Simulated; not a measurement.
# LaVO4 (P2_1/c): the cell at rest

Task: relax LaVO4 (P2_1/c) tightly.

Program: an electronic-structure code. Level of theory: DFT PBEsol, scalar-relativistic, plane waves, PAW. Results are calculated unless marked as measured.

The experiments to compare with:

For LaVO4, monoclinic (monazite type) (undoped reference pattern), “Effect of Cr3+ doping on structural and optical properties of Eu3+ doped LaVO4 phosphor” (2023, pmc:9890979) quotes earlier work: lattice constant b (b, P21/n setting, standard JCPDS 50-0367) 7.2806 ± 0.0002 Å [standard diffraction card value quoted for comparison, not from this work's samples].

“Structural phase transition and its consequences on optical behavior of LaV1-xNbxO4” (2021, arxiv:2102.02442) reports for LaVO4, monoclinic monazite, by diffuse reflectance, Kubelka-Munk (solid-state reaction, sintered at 1250 C, 300 K): band gap (indirect optical gap from Tauc plot) about 3.4 eV [Tauc extrapolation of powder diffuse reflectance, with an indirect gap assumed].

### 1. Starting point

It takes space group P2_1/c (No. 14, monoclinic). Conventional cell: a = 6.725 Å, b = 7.283 Å, c = 8.399 Å, α = 90.00°, β = 125.80°, γ = 90.00°. La has 9 O at 2.49 to 2.89 Å nearest. Nearest to V lie 4 O at 1.70 to 1.72 Å. Nearest to O lie 1 V at 1.72 Å and 2 La at 2.49 to 2.53 Å. Nearest to O lie 1 V at 1.70 Å and 2 La at 2.50 to 2.53 Å. Nearest to O lie 1 V at 1.70 Å and 2 La at 2.52 to 2.68 Å. O has 1 V at 1.72 Å and 3 La at 2.56 to 2.89 Å nearest. Farther neighbours and most contacts between anions are not listed.

### 2. Probe on a coarse mesh

First a cheap look: the gap decides the mesh and the occupations, the pressure tells how far the cell has to move.

input.yaml

```yaml
crystal:
  lattice:
    - [6.725, 0.0, 0.0]
    - [0.0, 7.2827, 0.0]
    - [-4.9123006198, 0.0, 6.8121466218]
  atoms:
    - { symbol: La, position: [0.827399, 0.157198, 0.723776] }
    - { symbol: La, position: [0.172601, 0.657198, 0.776224] }
    - { symbol: La, position: [0.172601, 0.842802, 0.276224] }
    - { symbol: La, position: [0.827399, 0.342802, 0.223776] }
    - { symbol: V, position: [0.31429, 0.16481, 0.69917] }
    - { symbol: V, position: [0.68571, 0.66481, 0.80083] }
    - { symbol: V, position: [0.68571, 0.83519, 0.30083] }
    - { symbol: V, position: [0.31429, 0.33519, 0.19917] }
    - { symbol: O, position: [0.8171, 0.4979, 0.7446] }
    - { symbol: O, position: [0.1829, 0.9979, 0.7554] }
    - { symbol: O, position: [0.1829, 0.5021, 0.2554] }
    - { symbol: O, position: [0.8171, 0.0021, 0.2446] }
    - { symbol: O, position: [0.6098, 0.2795, 0.3821] }
    - { symbol: O, position: [0.3902, 0.7795, 0.1179] }
    - { symbol: O, position: [0.3902, 0.7205, 0.6179] }
    - { symbol: O, position: [0.6098, 0.2205, 0.8821] }
    - { symbol: O, position: [0.6587, 0.895, 0.4829] }
    - { symbol: O, position: [0.3413, 0.395, 0.0171] }
    - { symbol: O, position: [0.3413, 0.105, 0.5171] }
    - { symbol: O, position: [0.6587, 0.605, 0.9829] }
    - { symbol: O, position: [0.8898, 0.8436, 0.8857] }
    - { symbol: O, position: [0.1102, 0.3436, 0.6143] }
    - { symbol: O, position: [0.1102, 0.1564, 0.1143] }
    - { symbol: O, position: [0.8898, 0.6564, 0.3857] }
kpoints:
  mp_grid: { grid: [4, 4, 4] }
hamiltonian:
  xc: pbesol
scf:
  occupations: { method: gaussian, width: 0.1 }
output:
  forces: true
  stress: true
  eigenvalues: true
```

Launch:

```console
> dft run input.yaml --threads 16 --pin off --max-ram 61440MiB --backend cuda --events-out ev --progress --plain --runs-dir out
```

Numbers of over 12 decimals in the logs are rounded to 6 here.

The log of the run:

```text
Engine: dft, aarch64-unknown-linux-gnu
Pseudopotentials: kind: paw
Pseudopotential: La, paw, valence charge 11, recommended cutoff 420 eV (normal), La.paw
Pseudopotential: V, paw, valence charge 13, recommended cutoff 420 eV (normal), V.paw
Pseudopotential: O, paw, valence charge 6, recommended cutoff 420 eV (normal), O.paw
Functional definition: PBEsol
  exchange = pbesol_x
  correlation = pbesol_c
device memory: the entry about to start is reckoned to put 10.5 GiB on a device that reports 182.5 GiB free
GPU FFT provider: cuFFT
[...]
k-points: 30 of 64
Non-local potential: La, projectors of the file, l = 0: 3, l = 1: 2, l = 2: 2, l = 3: 3
Non-local potential: V, projectors of the file, l = 0: 3, l = 1: 2, l = 2: 3, l = 3: 1
Non-local potential: O, projectors of the file, l = 0: 2, l = 1: 2, l = 2: 1
PAW form: soft (Blöchl's): semilocal exchange-correlation on the pseudo side does not see the compensation charge
[...]
k-point 2: bands = [... 92 lower, 6.7283, 6.7283, 6.9623, 6.9623, 10.7156, 10.7156, 10.8696, 10.8696, ... 15 higher]
  k-point 29: bands = [... 92 lower, 6.7671, 6.7671, 7.0001, 7.0001, 10.8344, 10.8344, 10.8859, 10.8859, ... 15 higher]
```

The job ended after 2.2 s (1 × NVIDIA GB200 with 16 threads of Arm Neoverse V2, shared host; peak memory 1.2 GiB; 3.6 s of CPU time).

Numbers from this step:

```yaml
pressure: -2.394 GPa
gap_on_the_k_mesh: 3.534 eV
volume_per_atom: 13.90 Å³
direct_gap_on_mesh: 3.627 eV
```

The coarse mesh shows a gap of 3.53 eV and a pressure of -2.4 GPa.

### 3. Relaxation

The cell and atoms are relaxed, since residual forces and stress would shift the frequencies.

Changes to input.yaml since step 2:

```diff
@@ -35,3 +35,3 @@
 scf:
-  occupations: { method: gaussian, width: 0.1 }
+  occupations: { method: gaussian, width: 0.02 }
 output:
@@ -40 +40,6 @@
   eigenvalues: true
+relax:
+  adjacent_minimum: "off"
+  f_tol: 0.005
+  max_steps: 80
+  cell: { stress_tol: 0.05 }
```

The log of the run:

```text
[...]
GPU FFT provider: cuFFT
GPU libraries: cuBLAS 13.8.1, cuFFT 12.4.0, cuSOLVER 12.3.2
[...]
Crystal: 24 atoms, lattice volume = 333.633 Å³
Basis set: ecut = 420 eV, 6513 PW (Γ), exchange–correlation on 90×100×120 points (8 copies of the dense FFT grid, shifted against one another)
Bands: 120, of which v1, the nominal top of the filled ones, is band 96 counted from 1 (95 counted from 0)
Symmetry: 4 space group operations
[...]
k-points: 30 of 64
[...]
GPU buffer pool allocated for 135000 grid points (all kernels)
GPU transforms: local potential and band sums: pruned to the plane-wave sphere, on 45×50×60
[...]
SCF iter   1: F=—  HF=-45192.536294 eV  |F-HF|=—  |Δ(HF+E_count)|=         —  Δρ=1.62e-2  dr2=7.63e-1  ethr=1.77e-3  ⟨swp⟩=9.0  Hψ=14771  notcnv=0
[...]
SCF iter  10: F=-45192.386858 eV  HF=-45192.386858 eV  |F-HF|=1.01e-8  |Δ(HF+E_count)|=   7.84e-8  Δρ=3.91e-6  dr2=7.26e-8  ethr=5.21e-11  ⟨swp⟩=17.6  Hψ=20367  notcnv=0
SCF 1 converged in 10 iterations: F = -45192.386858 eV  dr2 = 7.26e-8
[...]
relax step   1: F+E_penalty+E_count = -45192.38685818 eV  Δ(F+E_penalty+E_count) = +0.000e0 eV  max|allowed force component| = 1.205e-1 eV/Å  Δτ_max = 0.0000 Å  P = -2.394 GPa  Ω = 333.633 Å³  (10 SCF iters, dr2 threshold 1.00e-7 eV, accepted)
[...]
GPU FFT provider: cuFFT
GPU libraries: cuBLAS 13.8.1, cuFFT 12.4.0, cuSOLVER 12.3.2
[...]
Crystal: 24 atoms, lattice volume = 314.904 Å³
Basis set: ecut = 420 eV, 6135 PW (Γ), exchange–correlation on 90×100×120 points (8 copies of the dense FFT grid, shifted against one another)
[...]
GPU buffer pool allocated for 135000 grid points (all kernels)
[...]
iter 1 solved again at ethr=1.30e-4 eV; its pass at ethr=3.10e-3 eV (dr2=2.49e-1 eV) is discarded
[...]
SCF iter   9: F=-45192.282215 eV  HF=-45192.282216 eV  |F-HF|=1.17e-6  |Δ(HF+E_count)|=   1.28e-6  Δρ=2.44e-5  dr2=2.00e-6  ethr=1.25e-9  ⟨swp⟩=21.7  Hψ=25173  notcnv=0
SCF 2 converged in 9 iterations: F = -45192.282215 eV  dr2 = 2.00e-6
[...]
relax step   2: F+E_penalty+E_count = -45192.28221500 eV  Δ(F+E_penalty+E_count) = +1.046e-1 eV  max|allowed force component| = 3.332e-1 eV/Å  Δτ_max = 0.0451 Å  P = +4.295 GPa  Ω = 314.904 Å³  energy of the carried Pulay correction = +7.267e-2 eV  (9 SCF iters, dr2 threshold 2.40e-6 eV, rejected (line search))
[...]
GPU FFT provider: cuFFT
GPU libraries: cuBLAS 13.8.1, cuFFT 12.4.0, cuSOLVER 12.3.2
[...]
Crystal: 24 atoms, lattice volume = 327.453 Å³
Basis set: ecut = 420 eV, 6401 PW (Γ), exchange–correlation on 90×100×120 points (8 copies of the dense FFT grid, shifted against one another)
GPU buffer pool allocated for 135000 grid points (all kernels)
[...]
SCF iter  14: F=-45192.470598 eV  HF=-45192.470598 eV  |F-HF|=1.16e-10  |Δ(HF+E_count)|=   1.77e-9  Δρ=2.29e-7  dr2=2.16e-10  ethr=1.00e-12  ⟨swp⟩=20.5  Hψ=27056  notcnv=0
SCF 3 converged in 14 iterations: F = -45192.470598 eV  dr2 = 2.16e-10
[...]
relax step   3: F+E_penalty+E_count = -45192.47059793 eV  Δ(F+E_penalty+E_count) = -8.374e-2 eV  max|allowed force component| = 5.978e-2 eV/Å  Δτ_max = 0.0140 Å  P = -0.280 GPa  Ω = 327.453 Å³  energy of the carried Pulay correction = +2.352e-2 eV  (14 SCF iters, accepted)
[...]
relax step   4: F+E_penalty+E_count = -45192.47406079 eV  Δ(F+E_penalty+E_count) = -3.463e-3 eV  max|allowed force component| = 3.311e-2 eV/Å  Δτ_max = 0.0041 Å  P = +0.008 GPa  Ω = 326.939 Å³  energy of the carried Pulay correction = +2.550e-2 eV  (6 SCF iters, dr2 threshold 4.85e-7 eV, accepted)
[...]
relax step   5: F+E_penalty+E_count = -45192.47307409 eV  Δ(F+E_penalty+E_count) = +9.867e-4 eV  max|allowed force component| = 3.762e-2 eV/Å  Δτ_max = 0.0113 Å  P = -0.016 GPa  Ω = 327.311 Å³  energy of the carried Pulay correction = +2.407e-2 eV  (8 SCF iters, dr2 threshold 6.85e-8 eV, accepted)
[...]
relax step   6: F+E_penalty+E_count = -45192.47371993 eV  Δ(F+E_penalty+E_count) = -6.458e-4 eV  max|allowed force component| = 6.444e-3 eV/Å  Δτ_max = 0.0062 Å  P = -0.004 GPa  Ω = 327.240 Å³  energy of the carried Pulay correction = +2.434e-2 eV  (7 SCF iters, dr2 threshold 8.84e-8 eV, accepted)
[...]
relax step   7: F+E_penalty+E_count = -45192.47380545 eV  Δ(F+E_penalty+E_count) = -8.552e-5 eV  max|allowed force component| = 3.364e-3 eV/Å  Δτ_max = 0.0012 Å  P = +0.001 GPa  Ω = 327.222 Å³  energy of the carried Pulay correction = +2.441e-2 eV  (8 SCF iters, dr2 threshold 2.60e-9 eV, accepted)
[...]
relax step   8: F+E_penalty+E_count = -45192.45241767 eV  Δ(F+E_penalty+E_count) = +2.139e-2 eV  max|allowed force component| = 3.488e-3 eV/Å  Δτ_max = 0.0000 Å  P = -0.122 GPa  Ω = 327.222 Å³  stress off target by 1.47e-1 GPa  SCF on the basis re-selected at this cell (its energy is not comparable with the rows above)  (7 SCF iters)
[...]
relax step   9: F+E_penalty+E_count = -45192.45385793 eV  Δ(F+E_penalty+E_count) = -1.440e-3 eV  max|allowed force component| = 1.444e-3 eV/Å  Δτ_max = 0.0013 Å  P = -0.003 GPa  Ω = 326.882 Å³  energy of the carried Pulay correction = +1.297e-3 eV  (7 SCF iters, dr2 threshold 5.37e-8 eV, accepted)
[...]
GPU FFT provider: cuFFT
GPU libraries: cuBLAS 13.8.1, cuFFT 12.4.0, cuSOLVER 12.3.2
[...]
GPU buffer pool allocated for 135000 grid points (all kernels)
[...]
SCF iter   1: F=—  HF=-45192.451964 eV  |F-HF|=—  |Δ(HF+E_count)|=         —  Δρ=9.86e-6  dr2=6.39e-8  ethr=2.28e-7  ⟨swp⟩=4.9  Hψ=27530  notcnv=0
eigensolver tolerance schedule: the retry pair's looser diagonalisation over-reported the residual by 6841.45 of it (diagonalisation noise at 1.01 of the residual, at the tolerance the schedule requests for it); recorded, not acted on — ethr = c·dr2/N_el stays at c = 1.0e-1
[...]
SCF iter   2: F=—  HF=-45192.452486 eV  |F-HF|=—  |Δ(HF+E_count)|=   5.22e-4  Δρ=5.17e-6  dr2=4.17e-8  ethr=3.33e-11  ⟨swp⟩=3.2  Hψ=8405  notcnv=0
[...]
SCF iter   7: F=-45192.452486 eV  HF=-45192.452486 eV  |F-HF|=1.46e-11  |Δ(HF+E_count)|=  2.18e-10  Δρ=4.89e-8  dr2=7.74e-12  ethr=1.00e-12  ⟨swp⟩=8.5  Hψ=13404  notcnv=0
SCF 10 converged in 7 iterations: F = -45192.452486 eV  dr2 = 7.74e-12
relax step  10: F+E_penalty+E_count = -45192.45248597 eV  Δ(F+E_penalty+E_count) = +1.372e-3 eV  max|allowed force component| = 1.431e-3 eV/Å  Δτ_max = 0.0000 Å  P = -0.007 GPa  Ω = 326.882 Å³  stress off target by 1.06e-2 GPa  SCF on the basis re-selected at this cell (its energy is not comparable with the rows above)  (7 SCF iters)
[...]
SCF converged after 7 iterations
Free energy (F): -45192.452486 eV
[...]
Internal energy: -45192.452486 eV  (E = F + TS)
E sigma→0 (E₀):  -45192.452486 eV
Fermi energy:    9.163961 eV
[...]
--- Forces (eV/Å), atoms counted from 1 ---
  atom   1  La    -0.00063990     0.00105190     0.00012120
  atom   2  La     0.00063990     0.00105190    -0.00012120
  atom   3  La     0.00063990    -0.00105190    -0.00012120
  atom   4  La    -0.00063990    -0.00105190     0.00012120
  atom   5  V      0.00143122    -0.00000388     0.00002377
  atom   6  V     -0.00143122    -0.00000388    -0.00002377
  atom   7  V     -0.00143122     0.00000388    -0.00002377
  atom   8  V      0.00143122     0.00000388     0.00002377
  atom   9  O      0.00056610    -0.00096801    -0.00033327
  atom  10  O     -0.00056610    -0.00096801     0.00033327
  atom  11  O     -0.00056610     0.00096801     0.00033327
  atom  12  O      0.00056610     0.00096801    -0.00033327
  atom  13  O      0.00040710    -0.00016313    -0.00013344
  atom  14  O     -0.00040710    -0.00016313     0.00013344
  atom  15  O     -0.00040710     0.00016313     0.00013344
  atom  16  O      0.00040710     0.00016313    -0.00013344
  atom  17  O      0.00014080    -0.00055694    -0.00002591
  atom  18  O     -0.00014080    -0.00055694     0.00002591
  atom  19  O     -0.00014080     0.00055694     0.00002591
  atom  20  O      0.00014080     0.00055694    -0.00002591
  atom  21  O      0.00035542     0.00052418     0.00045582
  atom  22  O     -0.00035542     0.00052418    -0.00045582
  atom  23  O     -0.00035542    -0.00052418    -0.00045582
  atom  24  O      0.00035542    -0.00052418     0.00045582
  max |Σ_I F_I| component: 6.51e-19 eV/Å
--- Stress (GPa, compression-positive) ---
       -0.007846       0.000000       0.002558
        0.000000      -0.004813      -0.000000
        0.002559      -0.000000      -0.008211
  P = ⅓ Tr σ = -0.0070 GPa (-0.070 kbar)
--- Band table (eV; the first three rows and the last of 30) ---
  k-point 0: bands = [... 92 lower, 7.0740, 7.0783, 7.1013, 7.2153, 10.9853, 11.0779, 11.1190, 11.1686, ... 20 higher]
  k-point 1: bands = [... 92 lower, 6.9667, 7.1047, 7.1891, 7.1987, 10.9388, 11.0995, 11.1152, 11.1327, ... 20 higher]
  k-point 2: bands = [... 92 lower, 6.9743, 6.9743, 7.2037, 7.2037, 10.9760, 10.9760, 11.1339, 11.1339, ... 20 higher]
  k-point 29: bands = [... 92 lower, 7.0137, 7.0137, 7.2353, 7.2353, 11.0965, 11.0965, 11.1498, 11.1498, ... 20 higher]
--- Relaxed structure (8 steps of the walk, 7 accepted, 2 SCFs on fresh bases) ---
  F+E_penalty+E_count = -45192.45248597 eV   max|allowed force component| = 1.431e-3 eV/Å   (the final SCF, on the basis selected at the relaxed cell)
  cell:  # Å, volume = 326.8818 Å³
    - [6.661157, 0.0, 0.013459]
    - [0.0, 7.245293, 0.0]
    - [-4.852032, 0.0, 6.763260]
  atoms:
    - { symbol: La, position: [0.824840, 0.156387, 0.721843] }
    - { symbol: La, position: [0.175160, 0.656387, 0.778157] }
    - { symbol: La, position: [0.175160, 0.843613, 0.278157] }
    - { symbol: La, position: [0.824840, 0.343613, 0.221843] }
    - { symbol: V, position: [0.313680, 0.165259, 0.698935] }
    - { symbol: V, position: [0.686320, 0.665259, 0.801065] }
    - { symbol: V, position: [0.686320, 0.834741, 0.301065] }
    - { symbol: V, position: [0.313680, 0.334741, 0.198935] }
    - { symbol: O, position: [0.819548, 0.497617, 0.744950] }
    - { symbol: O, position: [0.180452, 0.997617, 0.755050] }
    - { symbol: O, position: [0.180452, 0.502383, 0.255050] }
    - { symbol: O, position: [0.819548, 0.00238349, 0.244950] }
    - { symbol: O, position: [0.611237, 0.278653, 0.382158] }
    - { symbol: O, position: [0.388763, 0.778653, 0.117842] }
    - { symbol: O, position: [0.388763, 0.721347, 0.617842] }
    - { symbol: O, position: [0.611237, 0.221347, 0.882158] }
    - { symbol: O, position: [0.656174, 0.894601, 0.482809] }
    - { symbol: O, position: [0.343826, 0.394601, 0.017191] }
    - { symbol: O, position: [0.343826, 0.105399, 0.517191] }
    - { symbol: O, position: [0.656174, 0.605399, 0.982809] }
    - { symbol: O, position: [0.890844, 0.844741, 0.886503] }
    - { symbol: O, position: [0.109156, 0.344741, 0.613497] }
    - { symbol: O, position: [0.109156, 0.155259, 0.113497] }
    - { symbol: O, position: [0.890844, 0.655259, 0.386503] }
```

Run time: 18 s. Hardware: 1 × NVIDIA GB200 with 16 threads; peak memory 1.2 GiB; 30 s of CPU time.

[end of part 1 of 2]

[Logs are printed without paths, hosts, clocks, repeated set-up lines and the standing remarks that a program may print on its own settings, such as how far it seeks lower states.]

[Hosts, paths, dates, database ids (printed as entryN), source tags and the programs' standing remarks are cut or masked in the printed files.]
